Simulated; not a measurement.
## EuCuSeO: parallel and opposed starts: cost of one run

LDA with U = 4.8 eV on Eu f and U = 4.8 eV on Cu d; plane-wave spin-polarised DFT, collinear, default PAW files, self-consistent single point. The cell holds 16 atoms.

To compare like with like, the orbital state of the lowest run so far is carried over.

This order needs a doubled cell of 16 atoms.

Input file input.yaml:

```yaml
crystal:
  lattice:
    - [4.022163, 0.0, 0.0]
    - [0.0, 8.044326, 0.0]
    - [0.0, 0.0, 8.99274]
  atoms:
    - { symbol: Eu, position: [0.5, 0.0, 0.624988], spin: 7.0 }
    - { symbol: Eu, position: [0.5, 0.5, 0.624988], spin: -7.0 }
    - { symbol: Eu, position: [0.0, 0.25, 0.375012], spin: 7.0 }
[... 7 atom lines left out ...]
    - { symbol: Se, position: [0.0, 0.25, 0.835981] }
    - { symbol: Se, position: [0.0, 0.75, 0.835981] }
    - { symbol: O, position: [0.0, 0.0, 0.5] }
    - { symbol: O, position: [0.0, 0.5, 0.5] }
    - { symbol: O, position: [0.5, 0.25, 0.5] }
    - { symbol: O, position: [0.5, 0.75, 0.5] }
magnetization:
  spin_polarized: true
kpoints:
  mp_grid: { grid: [8, 4, 4] }
hamiltonian:
  xc: lda
  hubbard:
    occupation_matrices:
      a0_more:
        matrix:
          - [0.9956, 0.0, 0.0, 0.0, 0.0, 0.0, 0.0]
          - [0.0, 0.9969, 0.0, 0.0, 0.0, -0.0001, 0.0]
          - [0.0, 0.0, 0.9969, 0.0, 0.0, 0.0, 0.0001]
          - [0.0, 0.0, 0.0, 0.3526, 0.0, 0.0, 0.0]
          - [0.0, 0.0, 0.0, 0.0, 0.9965, 0.0, 0.0]
          - [0.0, -0.0001, 0.0, 0.0, 0.0, 0.9961, 0.0]
          - [0.0, 0.0, 0.0001, 0.0, 0.0, 0.0, 0.9961]
      a0_less:
        matrix:
          - [0.0052, 0.0, 0.0, 0.0, 0.0, 0.0, 0.0]
          - [0.0, 0.0049, 0.0, 0.0, 0.0, -0.0013, 0.0]
          - [0.0, 0.0, 0.0049, 0.0, 0.0, 0.0, 0.0013]
          - [0.0, 0.0, 0.0, 0.0134, 0.0, 0.0, 0.0]
          - [0.0, 0.0, 0.0, 0.0, 0.006, 0.0, 0.0]
          - [0.0, -0.0013, 0.0, 0.0, 0.0, 0.0079, 0.0]
          - [0.0, 0.0, 0.0013, 0.0, 0.0, 0.0, 0.0079]
      a1_more:
        matrix:
          - [0.9956, 0.0, 0.0, 0.0, 0.0, 0.0, 0.0]
          - [0.0, 0.9969, 0.0, 0.0, 0.0, -0.0001, 0.0]
          - [0.0, 0.0, 0.9969, 0.0, 0.0, 0.0, 0.0001]
          - [0.0, 0.0, 0.0, 0.3526, 0.0, 0.0, 0.0]
          - [0.0, 0.0, 0.0, 0.0, 0.9965, 0.0, 0.0]
          - [0.0, -0.0001, 0.0, 0.0, 0.0, 0.9961, 0.0]
          - [0.0, 0.0, 0.0001, 0.0, 0.0, 0.0, 0.9961]
      a1_less:
        matrix:
          - [0.0052, 0.0, 0.0, 0.0, 0.0, 0.0, 0.0]
          - [0.0, 0.0049, 0.0, 0.0, 0.0, -0.0013, 0.0]
          - [0.0, 0.0, 0.0049, 0.0, 0.0, 0.0, 0.0013]
          - [0.0, 0.0, 0.0, 0.0134, 0.0, 0.0, 0.0]
          - [0.0, 0.0, 0.0, 0.0, 0.006, 0.0, 0.0]
          - [0.0, -0.0013, 0.0, 0.0, 0.0, 0.0079, 0.0]
          - [0.0, 0.0, 0.0013, 0.0, 0.0, 0.0, 0.0079]
      a2_more:
        matrix:
          - [0.9943, 0.0, 0.0, 0.0, 0.0]
          - [0.0, 0.9813, 0.0, 0.0, 0.0]
          - [0.0, 0.0, 0.9813, 0.0, 0.0]
          - [0.0, 0.0, 0.0, 0.9895, 0.0]
          - [0.0, 0.0, 0.0, 0.0, 0.9929]
      a2_less:
        matrix:
          - [0.9937, 0.0, 0.0, 0.0, 0.0]
          - [0.0, 0.974, 0.0, 0.0, 0.0]
          - [0.0, 0.0, 0.974, 0.0, 0.0]
          - [0.0, 0.0, 0.0, 0.9859, 0.0]
          - [0.0, 0.0, 0.0, 0.0, 0.9914]
      a3_more:
        matrix:
          - [0.9943, 0.0, 0.0, 0.0, 0.0]
          - [0.0, 0.9813, 0.0, 0.0, 0.0]
          - [0.0, 0.0, 0.9813, 0.0, 0.0]
          - [0.0, 0.0, 0.0, 0.9895, 0.0]
          - [0.0, 0.0, 0.0, 0.0, 0.9929]
      a3_less:
        matrix:
          - [0.9937, 0.0, 0.0, 0.0, 0.0]
          - [0.0, 0.974, 0.0, 0.0, 0.0]
          - [0.0, 0.0, 0.974, 0.0, 0.0]
          - [0.0, 0.0, 0.0, 0.9859, 0.0]
          - [0.0, 0.0, 0.0, 0.0, 0.9914]
    sites:
      - { site: 0, l: f, u_eff: 4.8, starting_ns: [{ spin: up, occupation_matrix: a0_more }, { spin: down, occupation_matrix: a0_less }] }
      - { site: 1, l: f, u_eff: 4.8, starting_ns: [{ spin: up, occupation_matrix: a0_less }, { spin: down, occupation_matrix: a0_more }] }
      - { site: 2, l: f, u_eff: 4.8, starting_ns: [{ spin: up, occupation_matrix: a1_more }, { spin: down, occupation_matrix: a1_less }] }
      - { site: 3, l: f, u_eff: 4.8, starting_ns: [{ spin: up, occupation_matrix: a1_less }, { spin: down, occupation_matrix: a1_more }] }
      - { site: 4, l: d, u_eff: 4.8, starting_ns: [{ spin: up, occupation_matrix: a2_more }, { spin: down, occupation_matrix: a2_less }] }
      - { site: 5, l: d, u_eff: 4.8, starting_ns: [{ spin: up, occupation_matrix: a2_less }, { spin: down, occupation_matrix: a2_more }] }
      - { site: 6, l: d, u_eff: 4.8, starting_ns: [{ spin: up, occupation_matrix: a3_less }, { spin: down, occupation_matrix: a3_more }] }
      - { site: 7, l: d, u_eff: 4.8, starting_ns: [{ spin: up, occupation_matrix: a3_more }, { spin: down, occupation_matrix: a3_less }] }
scf:
  occupations: { method: fermi_dirac, width: 0.02 }
  lower_state_search: "off"
checkpoint:
  write: ground.run
  compress: false
  write_wavefunctions: false
  write_every: 100000
```

Launch:

```sh
> dft run input.yaml --threads 4 --pin off --max-ram 8192MiB --backend cpu --events-out ev --progress --plain --runs-dir out
```

The cutoff in use is 420 eV. For reference, a run of the same kind (16 atoms, 30 k-points, 159 bands, 5,701 plane waves and two spins; 35 SCF cycles) took 3.7 min and 2.9 GiB on the same hardware.

Q: Estimate wall time and peak memory on 4 threads of Arm Neoverse V2, shared host.

A cutoff of 420 eV is a sphere of radius 10.5 Å⁻¹, so a cell of 291 Å³ holds about V·G³/6π² = 5,686 plane waves. Symmetry cuts the 8×4×4 mesh from 128 to 50 points. The run has 50 k-points, 159 bands, 5,677 plane waves and two spins. Taking the work of a cycle as k-points × spins × bands × plane waves, that is 1.7 times the reference, or 6.1 min at the reference's 35 cycles. The run needed 43 SCF cycles, which makes it about 7.5 min. One copy of the wavefunctions takes 1.3 GiB at 16 bytes a coefficient, against 0.81 GiB in the reference; grids, projectors and work arrays come on top. Measured: about 3.8 min, with a peak of 3.6 GiB. The run was quicker than this simple count says.

[Logs and program files are shortened in this print: banners, set-up blocks, solver, clock and traceback lines can be left out without a mark of their own.]

[Logs are printed without paths, hosts, clocks, repeated set-up lines and the standing remarks that a program may print on its own settings, such as how far it seeks lower states.]

[Hosts, paths, dates, database ids (printed as entryN), source tags and the programs' standing remarks are cut or masked in the printed files.]

[Where a cell is said to come from a database of computed structures, the database is the Materials Project.]
